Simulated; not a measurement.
## Charge state −2 of O_i (8-fold void) in Na2WO4 (Fd-3m)

Wanted: the geometry of O_i (8-fold void) at charge −2 in Na2WO4 (Fd-3m), and the states that it brings. We take a cell of 56 host atoms with 1 O put in.

Method: plane-wave PAW DFT, PBEsol; relaxation and single points of a defect supercell at fixed charge in a uniform background.

### Step 1. The structure

The cell holds 57 atoms: 16 Na, 8 W and 33 O. Cell: a = 9.109 Å, b = 9.109 Å, c = 9.109 Å, α = 90.0°, β = 90.0°, γ = 90.0°. It derives from Na2WO4 (space group Fd-3m). Nearest the centre at fractional (0.250, 0.250, 0.250): O57 at 0.00 Å, Na1 at 1.97 Å, Na13 at 1.97 Å, Na5 at 1.97 Å, Na9 at 1.97 Å, O41 at 2.16 Å, O45 at 2.16 Å, O49 at 2.16 Å. The cell carries charge −2.

Screening for the image-charge correction: ε∞ = 2.87, ε0 = 6.09, from a response run on this crystal (DFPT, PBEsol) at that run's own cell.

The cell's shortest repeat is 9.1 Å.

The total moment is held at 2 μB.

### Step 2. Relaxation, PBEsol

Each atom starts 0.05 Å or so off its site in a random direction: a symmetric start keeps its symmetry, and would miss off-centre moves and Jahn–Teller distortions. Forces are taken at one point at (¼, ¼, ¼). The cell holds 2 electrons more than the neutral one, with a uniform background that keeps it neutral on the whole. The moment is locked at 2 μB to get this spin state; other moments, where tried, are runs of their own.

qm2_M2.relax/input.yaml reads:

```yaml
crystal:
  lattice:
    - [9.1091061, 0.0, 0.0]
    - [0.0, 9.1091061, 0.0]
    - [0.0, 0.0, 9.1091061]
  atoms:
    - { symbol: Na, position: [0.125, 0.375, 0.375] }
    - { symbol: Na, position: [0.125, 0.875, 0.875] }
    - { symbol: Na, position: [0.625, 0.375, 0.875] }
    - { symbol: Na, position: [0.625, 0.875, 0.375] }
    - { symbol: Na, position: [0.375, 0.125, 0.375] }
    - { symbol: Na, position: [0.375, 0.625, 0.875] }
    - { symbol: Na, position: [0.875, 0.125, 0.875] }
    - { symbol: Na, position: [0.875, 0.625, 0.375] }
    - { symbol: Na, position: [0.375, 0.375, 0.125] }
    - { symbol: Na, position: [0.375, 0.875, 0.625] }
    - { symbol: Na, position: [0.875, 0.375, 0.625] }
    - { symbol: Na, position: [0.875, 0.875, 0.125] }
    - { symbol: Na, position: [0.125, 0.125, 0.125] }
    - { symbol: Na, position: [0.125, 0.625, 0.625] }
    - { symbol: Na, position: [0.625, 0.125, 0.625] }
    - { symbol: Na, position: [0.625, 0.625, 0.125] }
    - { symbol: W, position: [0.25, 0.25, 0.75] }
    - { symbol: W, position: [0.25, 0.75, 0.25] }
    - { symbol: W, position: [0.75, 0.25, 0.25] }
    - { symbol: W, position: [0.75, 0.75, 0.75] }
    - { symbol: W, position: [0.0, 0.0, 0.5] }
    - { symbol: W, position: [0.0, 0.5, 0.0] }
    - { symbol: W, position: [0.5, 0.0, 0.0] }
    - { symbol: W, position: [0.5, 0.5, 0.5] }
    - { symbol: O, position: [0.36328797, 0.13671203, 0.63671203] }
    - { symbol: O, position: [0.36328797, 0.63671203, 0.13671203] }
    - { symbol: O, position: [0.86328797, 0.13671203, 0.13671203] }
    - { symbol: O, position: [0.86328797, 0.63671203, 0.63671203] }
    - { symbol: O, position: [0.13671203, 0.36328797, 0.63671203] }
    - { symbol: O, position: [0.13671203, 0.86328797, 0.13671203] }
    - { symbol: O, position: [0.63671203, 0.36328797, 0.13671203] }
    - { symbol: O, position: [0.63671203, 0.86328797, 0.63671203] }
    - { symbol: O, position: [0.13671203, 0.13671203, 0.86328797] }
    - { symbol: O, position: [0.13671203, 0.63671203, 0.36328797] }
    - { symbol: O, position: [0.63671203, 0.13671203, 0.36328797] }
    - { symbol: O, position: [0.63671203, 0.63671203, 0.86328797] }
    - { symbol: O, position: [0.36328797, 0.36328797, 0.86328797] }
    - { symbol: O, position: [0.36328797, 0.86328797, 0.36328797] }
    - { symbol: O, position: [0.86328797, 0.36328797, 0.36328797] }
    - { symbol: O, position: [0.86328797, 0.86328797, 0.86328797] }
    - { symbol: O, position: [0.38671203, 0.11328797, 0.11328797] }
    - { symbol: O, position: [0.38671203, 0.61328797, 0.61328797] }
    - { symbol: O, position: [0.88671203, 0.11328797, 0.61328797] }
    - { symbol: O, position: [0.88671203, 0.61328797, 0.11328797] }
    - { symbol: O, position: [0.11328797, 0.38671203, 0.11328797] }
    - { symbol: O, position: [0.11328797, 0.88671203, 0.61328797] }
    - { symbol: O, position: [0.61328797, 0.38671203, 0.61328797] }
    - { symbol: O, position: [0.61328797, 0.88671203, 0.11328797] }
    - { symbol: O, position: [0.11328797, 0.11328797, 0.38671203] }
    - { symbol: O, position: [0.11328797, 0.61328797, 0.88671203] }
    - { symbol: O, position: [0.61328797, 0.11328797, 0.88671203] }
    - { symbol: O, position: [0.61328797, 0.61328797, 0.38671203] }
    - { symbol: O, position: [0.38671203, 0.38671203, 0.38671203] }
    - { symbol: O, position: [0.38671203, 0.88671203, 0.88671203] }
    - { symbol: O, position: [0.88671203, 0.38671203, 0.88671203] }
    - { symbol: O, position: [0.88671203, 0.88671203, 0.38671203] }
  supercell: [1, 1, 1]
  defects: [{ interstitial: { symbol: O, position: [0.25, 0.25, 0.25] } }]
total_charge: -2
basis:
  ecutwfc: 420
  xc_grid: 2
hamiltonian:
  xc: pbesol
kpoints:
  mp_grid: { grid: [1, 1, 1], shift: [0.25, 0.25, 0.25] }
magnetization:
  spin_polarized: true
  initial_magnetization: 2
  spin_locking: { lock_magnetization: hard }
scf:
  occupations: { method: fixed }
  max_iter: 60
output:
  forces: true
  charged_corrections: { epsilon: 2.87, static_epsilon: 6.09 }
relax:
  f_tol: 0.02
  max_steps: 80
  random_displacement: { amplitude: 0.05, seed: 9808 }
checkpoint:
  write: "../qm2_M2.relax.run"
  compress: false
  write_wavefunctions: true
  write_every: 100000
```

The run is started by

```
dft run input.yaml --threads 4 --pin off --max-ram 7536MiB --backend cpu --events-out ev --progress --plain --runs-dir out
```

Numbers of over 12 decimals in the logs are rounded to 6 here.

Output:

```text
[... repeated set-up lines and file paths are left out, and long positions are rounded to six places ...]
Engine: dft, aarch64-unknown-linux-gnu
Pseudopotentials: kind: paw
Pseudopotential: Na, paw, valence charge 9, recommended cutoff 420 eV (normal), Na.paw
Pseudopotential: W, paw, valence charge 14, recommended cutoff 420 eV (normal), W.paw
Pseudopotential: O, paw, valence charge 6, recommended cutoff 420 eV (normal), O.paw
Functional definition: PBEsol
  exchange = pbesol_x
  correlation = pbesol_c
Crystal: 57 atoms, lattice volume = 755.835 Å³
Basis set: ecut = 420 eV, 14771 PW (Γ), exchange–correlation on 128×128×128 points (8 copies of the dense FFT grid, shifted against one another)
Bands: 286, of which v1, the nominal top of the filled ones, is band 228 counted from 1 (227 counted from 0)
Symmetry: 1 space group operations
k-points: 1
Non-local potential: Na, projectors of the file, l = 0: 3, l = 1: 2, l = 2: 1
Non-local potential: W, projectors of the file, l = 0: 3, l = 1: 2, l = 2: 2, l = 3: 1
Non-local potential: O, projectors of the file, l = 0: 2, l = 1: 2, l = 2: 1
PAW form: soft (Blöchl's): semilocal exchange-correlation on the pseudo side does not see the compensation charge
PAW frozen core: Na, regenerated for the run's functional, and the local potential with it (the file was generated under x = pbe(κ = 0.804, μ = 0.219515), c = pbe(β = 0.066725))
PAW frozen core: W, regenerated for the run's functional, and the local potential with it (the file was generated under x = pbe(κ = 0.804, μ = 0.219515), c = pbe(β = 0.066725))
PAW frozen core: O, regenerated for the run's functional, and the local potential with it (the file was generated under x = pbe(κ = 0.804, μ = 0.219515), c = pbe(β = 0.066725))
PAW one-centre angular grid: Na, 110 points (default); XC on 64 Gauss nodes
PAW one-centre angular grid: W, 590 points (default); XC on 64 Gauss nodes
PAW one-centre angular grid: O, 110 points (default); XC on 64 Gauss nodes
Initial density: superposition of atomic densities (chi_scale 0.1, normalization cell, long waves kept (reshape's long-wave potential 0.27 eV rms))
Starting moments: Σ|m| = 2 μB on 57 of 57 sites
Initial wavefunctions: pseudopotential atomic-orbital guess
Functional: x = pbesol(κ = 0.804, μ = 0.123457), c = pbesol(β = 0.046)
SCF iter   1: F=—  HF=-124242.111807 eV  |F-HF|=—  |Δ(HF+E_count)|=         —  Δρ=5.64e-2 (↑5.48e-2 ↓5.64e-2)  dr2=1.89e2  dr2_m=4.06e-1  M=2.000 μB ∫|m|=2.005 μB  β_m=0.30  ethr=3.10e-3  ⟨swp⟩=5.0  Hψ=1484  notcnv=0  defer=104
preconditioner: auto → Resta (q_TF=auto, 2.508 Å⁻¹)  ε∞=3.8  [insulator: Δε(μ)=0.122 eV  Ē_g=13.112 eV  n_scr=202 (ndim 8)  ℏωp=21.9 eV  f_vac=0.000  ε∞_Penn≈3.8]
spin=Collinear: Resta preconditioning applied to the charge; magnetization (m = ρ↑ − ρ↓) channel mixes plain (no charge-response kernel on spin).
SCF iter   2: F=—  HF=-124205.023915 eV  |F-HF|=—  |Δ(HF+E_count)|=    3.71e1  Δρ=3.32e-2 (↑2.99e-2 ↓3.32e-2)  dr2=5.20e1  dr2_m=4.66e-1  M=2.000 μB ∫|m|=2.011 μB  β_m=0.43  ethr=3.10e-3  ⟨swp⟩=3.0  Hψ=990  notcnv=0  defer=107
SCF iter   3: F=—  HF=-124190.840859 eV  |F-HF|=—  |Δ(HF+E_count)|=    1.42e1  Δρ=1.48e-2 (↑1.48e-2 ↓1.35e-2)  dr2=6.82e0  dr2_m=2.75e-1  M=2.000 μB ∫|m|=2.046 μB  β_m=0.56  ethr=3.10e-3  ⟨swp⟩=3.0  Hψ=1002  notcnv=0  defer=104
SCF iter   4: F=—  HF=-124189.651367 eV  |F-HF|=—  |Δ(HF+E_count)|=    1.19e0  Δρ=1.22e-2 (↑1.22e-2 ↓7.08e-3)  dr2=4.18e0  dr2_m=2.15e-1  M=2.000 μB ∫|m|=2.119 μB  β_m=0.56  ethr=1.50e-3  ⟨swp⟩=2.5  Hψ=1075  notcnv=0  defer=112
SCF iter   5: F=—  HF=-124189.056448 eV  |F-HF|=—  |Δ(HF+E_count)|=   5.95e-1  Δρ=1.26e-2 (↑1.26e-2 ↓3.24e-3)  dr2=3.35e0  dr2_m=2.60e-1  M=2.000 μB ∫|m|=2.159 μB  β_m=0.58  ethr=9.17e-4  ⟨swp⟩=3.5  Hψ=994  notcnv=0  defer=111
SCF iter   6: F=—  HF=-124188.938080 eV  |F-HF|=—  |Δ(HF+E_count)|=   1.18e-1  Δρ=8.82e-3 (↑8.82e-3 ↓2.31e-3)  dr2=1.59e0  dr2_m=1.21e-1  M=2.000 μB ∫|m|=2.130 μB  β_m=0.54  ethr=7.36e-4  ⟨swp⟩=4.0  Hψ=970  notcnv=0  defer=108
SCF iter   7: F=—  HF=-124188.924904 eV  |F-HF|=—  |Δ(HF+E_count)|=   1.32e-2  Δρ=1.11e-2 (↑1.11e-2 ↓1.64e-3)  dr2=2.57e0  dr2_m=2.02e-1  M=2.000 μB ∫|m|=2.164 μB  β_m=0.43  ethr=3.50e-4  ⟨swp⟩=4.5  Hψ=653  notcnv=0  defer=111
SCF iter   8: F=—  HF=-124188.933828 eV  |F-HF|=—  |Δ(HF+E_count)|=   8.92e-3  Δρ=8.65e-3 (↑8.65e-3 ↓1.29e-3)  dr2=1.51e0  dr2_m=1.17e-1  M=2.000 μB ∫|m|=2.168 μB  β_m=0.32  ethr=3.50e-4  ⟨swp⟩=3.5  Hψ=565  notcnv=0  defer=111
SCF iter   9: F=—  HF=-124188.822533 eV  |F-HF|=—  |Δ(HF+E_count)|=   1.11e-1  Δρ=6.40e-3 (↑6.40e-3 ↓1.05e-3)  dr2=8.13e-1  dr2_m=6.55e-2  M=2.000 μB ∫|m|=2.140 μB  β_m=0.66  ethr=3.31e-4  ⟨swp⟩=3.5  Hψ=561  notcnv=0  defer=102
SCF iter  10: F=—  HF=-124188.836127 eV  |F-HF|=—  |Δ(HF+E_count)|=   1.36e-2  Δρ=1.04e-2 (↑1.04e-2 ↓9.38e-4)  dr2=2.02e0  dr2_m=1.84e-1  M=2.000 μB ∫|m|=2.168 μB  β_m=0.49  ethr=1.78e-4  ⟨swp⟩=3.5  Hψ=645  notcnv=0  defer=112  recentre
SCF iter  11: F=—  HF=-124188.797122 eV  |F-HF|=—  |Δ(HF+E_count)|=   3.90e-2  Δρ=4.99e-3 (↑4.99e-3 ↓6.61e-4)  dr2=4.28e-1  dr2_m=4.28e-2  M=2.000 μB ∫|m|=2.113 μB  β_m=0.41  ethr=1.78e-4  ⟨swp⟩=4.0  Hψ=488  notcnv=0  defer=112
SCF iter  12: F=—  HF=-124188.782481 eV  |F-HF|=—  |Δ(HF+E_count)|=   1.46e-2  Δρ=3.26e-3 (↑3.26e-3 ↓5.02e-4)  dr2=1.62e-1  dr2_m=1.86e-2  M=2.000 μB ∫|m|=2.104 μB  β_m=0.71  ethr=9.39e-5  ⟨swp⟩=2.0  Hψ=562  notcnv=0  defer=108
SCF iter  13: F=—  HF=-124188.806232 eV  |F-HF|=—  |Δ(HF+E_count)|=   2.38e-2  Δρ=4.90e-3 (↑4.90e-3 ↓7.88e-4)  dr2=4.53e-1  dr2_m=3.94e-2  M=2.000 μB ∫|m|=2.117 μB  β_m=0.48  ethr=3.56e-5  ⟨swp⟩=5.5  Hψ=787  notcnv=0  defer=112  recentre
SCF iter  14: F=—  HF=-124188.784503 eV  |F-HF|=—  |Δ(HF+E_count)|=   2.17e-2  Δρ=3.58e-3 (↑3.58e-3 ↓2.28e-4)  dr2=2.48e-1  dr2_m=2.19e-2  M=2.000 μB ∫|m|=2.104 μB  β_m=0.74  ethr=3.56e-5  ⟨swp⟩=3.0  Hψ=575  notcnv=0  defer=110
SCF iter  15: F=—  HF=-124188.783356 eV  |F-HF|=—  |Δ(HF+E_count)|=   1.15e-3  Δρ=3.43e-3 (↑3.43e-3 ↓4.16e-4)  dr2=2.30e-1  dr2_m=1.99e-2  M=2.000 μB ∫|m|=2.107 μB  β_m=0.51  ethr=3.56e-5  ⟨swp⟩=3.5  Hψ=546  notcnv=0  defer=112
SCF iter  16: F=—  HF=-124188.788857 eV  |F-HF|=—  |Δ(HF+E_count)|=   5.50e-3  Δρ=7.05e-3 (↑7.05e-3 ↓2.58e-4)  dr2=9.58e-1  dr2_m=8.52e-2  M=2.000 μB ∫|m|=2.127 μB  β_m=0.29  ethr=3.56e-5  ⟨swp⟩=2.5  Hψ=559  notcnv=0  defer=98  recentre
SCF iter  17: F=—  HF=-124188.779299 eV  |F-HF|=—  |Δ(HF+E_count)|=   9.56e-3  Δρ=2.36e-3 (↑2.36e-3 ↓2.13e-4)  dr2=1.01e-1  dr2_m=9.57e-3  M=2.000 μB ∫|m|=2.100 μB  β_m=0.13  ethr=3.56e-5  ⟨swp⟩=2.5  Hψ=483  notcnv=0  defer=99
[...]
relax step  25: F+E_penalty+E_count = -124191.91694236 eV  Δ(F+E_penalty+E_count) = -2.233e-3 eV  max|allowed force component| = 3.665e-2 eV/Å  Δτ_max = 0.0179 Å  (8 SCF iters, accepted)
relax step  26: F+E_penalty+E_count = -124191.91673913 eV  Δ(F+E_penalty+E_count) = +2.032e-4 eV  max|allowed force component| = 6.609e-2 eV/Å  Δτ_max = 0.0904 Å  (10 SCF iters, rejected (line search))
relax step  27: F+E_penalty+E_count = -124191.91957504 eV  Δ(F+E_penalty+E_count) = -2.633e-3 eV  max|allowed force component| = 2.272e-2 eV/Å  Δτ_max = 0.0441 Å  (9 SCF iters, accepted)
SCF iter   1: F=—  HF=-124191.919432 eV  |F-HF|=—  |Δ(HF+E_count)|=         —  Δρ=9.24e-4 (↑8.17e-4 ↓9.24e-4)  dr2=1.00e-2  dr2_m=9.30e-4  M=2.000 μB ∫|m|=2.103 μB  β_m=0.30  ethr=1.75e-5  ⟨swp⟩=5.0  Hψ=1173  notcnv=0  defer=112
SCF iter   2: F=—  HF=-124191.918762 eV  |F-HF|=—  |Δ(HF+E_count)|=   6.70e-4  Δρ=6.69e-4 (↑5.59e-4 ↓6.69e-4)  dr2=4.31e-3  dr2_m=4.54e-4  M=2.000 μB ∫|m|=2.103 μB  β_m=0.57  ethr=2.20e-6  ⟨swp⟩=1.5  Hψ=613  notcnv=0  defer=109
SCF iter   3: F=—  HF=-124191.918554 eV  |F-HF|=—  |Δ(HF+E_count)|=   2.08e-4  Δρ=2.36e-4 (↑2.15e-4 ↓2.36e-4)  dr2=1.32e-3  dr2_m=5.72e-5  M=2.000 μB ∫|m|=2.103 μB  β_m=0.54  ethr=9.46e-7  ⟨swp⟩=2.0  Hψ=843  notcnv=0  defer=99
SCF iter   4: F=—  HF=-124191.918387 eV  |F-HF|=—  |Δ(HF+E_count)|=   1.67e-4  Δρ=7.60e-5 (↑4.43e-5 ↓7.60e-5)  dr2=5.54e-5  dr2_m=9.08e-6  M=2.000 μB ∫|m|=2.103 μB  β_m=0.59  ethr=2.89e-7  ⟨swp⟩=2.0  Hψ=720  notcnv=0  defer=98
SCF iter   5: F=—  HF=-124191.920211 eV  |F-HF|=—  |Δ(HF+E_count)|=   1.82e-3  Δρ=4.19e-5 (↑2.59e-5 ↓4.19e-5)  dr2=1.42e-5  dr2_m=3.26e-6  M=2.000 μB ∫|m|=2.103 μB  β_m=0.71  ethr=1.22e-8  ⟨swp⟩=2.0  Hψ=737  notcnv=0  defer=99
SCF iter   6: F=—  HF=-124191.920217 eV  |F-HF|=—  |Δ(HF+E_count)|=   5.59e-6  Δρ=1.96e-5 (↑1.69e-5 ↓1.96e-5)  dr2=8.53e-6  dr2_m=3.04e-7  M=2.000 μB ∫|m|=2.103 μB  β_m=0.61  ethr=3.11e-9  ⟨swp⟩=2.0  Hψ=728  notcnv=0  defer=99
SCF iter   7: F=—  HF=-124191.920216 eV  |F-HF|=—  |Δ(HF+E_count)|=   1.04e-6  Δρ=6.66e-6 (↑4.28e-6 ↓6.66e-6)  dr2=4.52e-7  dr2_m=6.95e-8  M=2.000 μB ∫|m|=2.103 μB  β_m=0.72  ethr=1.87e-9  ⟨swp⟩=2.0  Hψ=726  notcnv=0  defer=99
iter 8 did not close the SCF: its close was put off for a magnetic moment that had not settled (scf_convergence_deferred on its scf_iter line)
SCF iter   8: F=-124191.920216 eV  HF=-124191.920216 eV  |F-HF|=5.56e-8  |Δ(HF+E_count)|=   9.04e-8  Δρ=1.99e-6 (↑1.77e-6 ↓1.99e-6)  dr2=9.79e-8  dr2_m=3.71e-9  M=2.000 μB ∫|m|=2.103 μB  β_m=0.70  ethr=2.19e-11  ⟨swp⟩=3.5  Hψ=1528  notcnv=0
SCF iter   9: F=-124191.920216 eV  HF=-124191.920216 eV  |F-HF|=2.63e-8  |Δ(HF+E_count)|=   2.85e-9  Δρ=1.16e-6 (↑1.11e-6 ↓1.16e-6)  dr2=3.80e-8  dr2_m=3.23e-10  M=2.000 μB ∫|m|=2.103 μB  ethr=2.15e-11  ⟨swp⟩=2.0  Hψ=1500  notcnv=0
SCF 28 converged in 9 iterations: F = -124191.920216 eV  dr2 = 3.80e-8
relax step  28: F+E_penalty+E_count = -124191.92021587 eV  Δ(F+E_penalty+E_count) = -6.408e-4 eV  max|allowed force component| = 1.347e-2 eV/Å  Δτ_max = 0.0468 Å  (9 SCF iters, accepted)
NSCF: frozen V_eff on 1 k-points
the band table was solved once a step of the walk had ended and its energy, with any forces and stress, was formed, with the checks that follow a solve (2288 applications of the Hamiltonian). They found nothing against the state; [...]
SCF converged after 9 iterations
Stability checked in part: among states of this total moment the steps that led to this state did not find it unstable. No probe was made; neither looks for a lower state of another moment (fixed_total_moment; see scf.lower_state_search)
Magnetization: 2.0000 μB (229.0000 up, 227.0000 down)
Absolute magnetization: 2.1083 μB (∫|ρ↑−ρ↓|, with the PAW one-centre terms)
Spin contamination: 0.0051 ħ² per cell (⟨S²⟩ above its minimum at these occupations)
Per-site moments (μB) at R_I (Å): [(0.00286257, 0.928233), (0.000608759, 0.946636), (0.000152588, 0.963238), [... 54 left out ...]
Free energy (F): -124191.920216 eV
Harris-Foulkes:  -124191.920216 eV  (|F-HF|=2.63e-8)
Internal energy: -124191.920216 eV  (E = F + TS)
E sigma→0 (E₀):  -124191.920216 eV
Fermi energy:    8.508651 (↑ 9.085757, ↓ 6.740962) eV
--- Per-component energies (eV) ---
  E_band       = -5741.201755
  E_kinetic    = 11303.690390
  E_local      = -40435.048826  (includes V_loc(G=0)·N_el)
  E_nonlocal   = 3479.622018
  E_hartree    = 14253.443887
  E_xc         = -5142.308590
  E_vxc        = -5788.474090  (∫ρ·V_xc dr)
  E_paw        = -76566.654478  (= ΣΔE_a)
  E_vpaw       = -2807.960684  (= ΣTr[D̂ρ^β])
  E_aug_tail   = 0.080374  (compensation charges beyond the density's cutoff)
  E_ewald      = -31088.558930
  E_core_change = 3.813939  (= ΣΔE_core)
  E_smearing   = -0.000000  (= −TS)
  E_closure    = -0.000000  (closes the sum)
  E_deformation_potential = -28.737320  (in the stress; not in F)
  Σ components = -124191.920216   (vs F -124191.920216, Δ=0.00e0)
--- Forces (eV/Å), atoms counted from 1 ---
  atom   1  Na     0.00219900    -0.00178028    -0.00380891
  atom   2  Na     0.00230495    -0.00066892    -0.00109603
  [... 2 atoms left out ...]
  atom   5  Na    -0.00103643     0.00163665    -0.00242474
  [... 3 atoms left out ...]
  atom   9  Na     0.00409037     0.00128400     0.00233937
  [... 3 atoms left out ...]
  atom  13  Na    -0.00651913     0.00323635     0.00173284
  [... 11 atoms left out ...]
  atom  25  O      0.00049792     0.00066187    -0.00111600
  [... 15 atoms left out ...]
  atom  41  O     -0.00276948     0.00031151     0.00464134
  [... 3 atoms left out ...]
  atom  45  O     -0.00121205    -0.00504517    -0.00010325
  [... 3 atoms left out ...]
  atom  49  O      0.00061269     0.00138665    -0.00060218
  [... 3 atoms left out ...]
  atom  53  O     -0.01019019    -0.00924165    -0.01109546
  [... 3 atoms left out ...]
  atom  57  O      0.00988098     0.00184656    -0.00419665
  max |Σ_I F_I| component: 3.26e-4 eV/Å
--- Charged-cell corrections in eV (Makov–Payne, q = -2.000 e, ε = 6.090) ---
  F (periodic)     = -124191.920216  (uncorrected; the corrections below are reported, never added to it)
  E_corr1          = +1.472969  (monopole, q²α_M/2εL)
  F Makov-Payne    = -124190.447247  (F + E_corr1; no measured alignment; for a localised charge, not one spread in a band: unchecked)
  no potential alignment in this run, which stands beside a crystal: run the host's input off dft write-host-input, and read the two finished runs by dft place-levels (neither reads a slab, a wire or a sheet, whose cell leaves a vacuum)
--- Band table (eV) ---
  k-point 0 ↑: bands = ["-68.7098", "-68.5945", "-68.5809", "-68.4449", [... 278 left out ...] "14.7890", "14.8029", "14.8579", "14.9601"]
  k-point 0 ↓: bands = ["-68.7092", "-68.5935", "-68.5800", "-68.4436", [... 278 left out ...] "14.8075", "14.8450", "14.8920", "15.0003"]
--- Relaxed structure (28 steps of the walk, 22 accepted, 0 SCFs on fresh bases) ---
  F+E_penalty+E_count = -124191.92021587 eV   max|allowed force component| = 1.347e-2 eV/Å
  atoms:
    - { symbol: Na, position: [0.137381, 0.369809, 0.365770] }
    - { symbol: Na, position: [0.130807, 0.872240, 0.876265] }
    [... 2 atoms left out ...]
    - { symbol: Na, position: [0.364064, 0.126687, 0.367780] }
    [... 3 atoms left out ...]
    - { symbol: Na, position: [0.386067, 0.421571, 0.130169] }
    [... 3 atoms left out ...]
    - { symbol: Na, position: [0.113757, 0.082178, 0.128644] }
    [... 11 atoms left out ...]
    - { symbol: O, position: [0.363107, 0.137965, 0.638085] }
    [... 15 atoms left out ...]
    - { symbol: O, position: [0.391782, 0.052751, 0.122797] }
    [... 3 atoms left out ...]
    - { symbol: O, position: [0.103220, 0.434005, 0.119009] }
    [... 3 atoms left out ...]
    - { symbol: O, position: [0.099765, 0.104533, 0.405056] }
    [... 3 atoms left out ...]
    - { symbol: O, position: [0.399553, 0.396300, 0.405784] }
    [... 3 atoms left out ...]
    - { symbol: O, position: [0.254781, 0.247900, 0.185821] }
```

Wall time 11 min (4 threads of Arm Neoverse V2, shared host); peak memory 2.5 GiB; 42 min of CPU time.

[end of part 1 of 2]

[Logs are printed without paths, hosts, clocks, repeated set-up lines and the standing remarks that a program may print on its own settings, such as how far it seeks lower states.]

[Hosts, paths, dates, database ids (printed as entryN), source tags and the programs' standing remarks are cut or masked in the printed files.]

[A defect's name tells the site on which it was built; relaxed atoms can leave that site.]

[For some hosts the program warned that the k-mesh of the response run may be too coarse for force constants and the static dielectric constant; such warnings are not shown here.]
